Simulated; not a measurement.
# Direct or indirect: SnBr2 sheet (P-3m1)

```xyz
3
Lattice="4.3753 0.0000 0.0000 -2.1876 3.7891 0.0000 0.0000 0.0000 18.3500" Properties=species:S:1:pos:R:3 pbc="T T T"
Sn    0.0000    2.5261    9.1750
Br    0.0000    0.0000   10.8489
Br    2.1876    1.2630    7.5011
```

Method: PBE, independent particles, without spin-orbit coupling, line width 0.1 eV (Gaussian). The band structure gives a fundamental gap of 2.20 eV. The spectrum of vertical transitions near the edge:

| E (eV) | absorbance (%), E ∥ xy |
| --- | --- |
| 1.74 | 0.00 |
| 1.86 | 0.00 |
| 1.98 | 0.00 |
| 2.10 | 0.00 |
| 2.22 | 0.00 |
| 2.34 | 0.00 |
| 2.46 | 0.00 |
| 2.58 | 0.00 |
| 2.70 | 0.01 |
| 2.82 | 0.13 |
| 2.94 | 0.75 |
| 3.06 | 1.95 |
| 3.18 | 2.55 |
| 3.30 | 2.61 |
| 3.42 | 2.89 |
| 3.54 | 5.66 |
| 3.66 | 10.48 |
| 3.78 | 10.86 |
| 3.90 | 10.93 |
| 4.02 | 16.11 |
| 4.14 | 17.94 |

Question: Is the gap direct or indirect, and about where do vertical transitions set in?

Answer: Indirect, by the band path, whose least direct gap is 2.71 eV. The curves fit this: they stay near zero above 2.20 eV and rise only from about 2.7 eV, though a forbidden direct transition would look alike. Lines are broadened by 0.1 eV, which spreads the edge, and phonons, which would give weak absorption from the fundamental gap up, are left out.

Note: cells built here by substitution need not match a known phase.

Wall times of the underlying runs (PBE, SnBr2, 3 atoms, cutoff 420 eV), all on 4 threads of Intel Xeon 6975P-C (Granite Rapids), shared host:

| run | k-mesh | dense mesh | wall time |
| --- | --- | --- | --- |
| cell relaxation | 9×9×1 | – | 12 s |
| SCF and bands | 7×7×1 | – | 2.2 s |
| SCF and optical response | 7×7×1 | 12×12×1 | 12 s |

[Logs are printed without paths, hosts, clocks, repeated set-up lines and the standing remarks that a program may print on its own settings, such as how far it seeks lower states.]
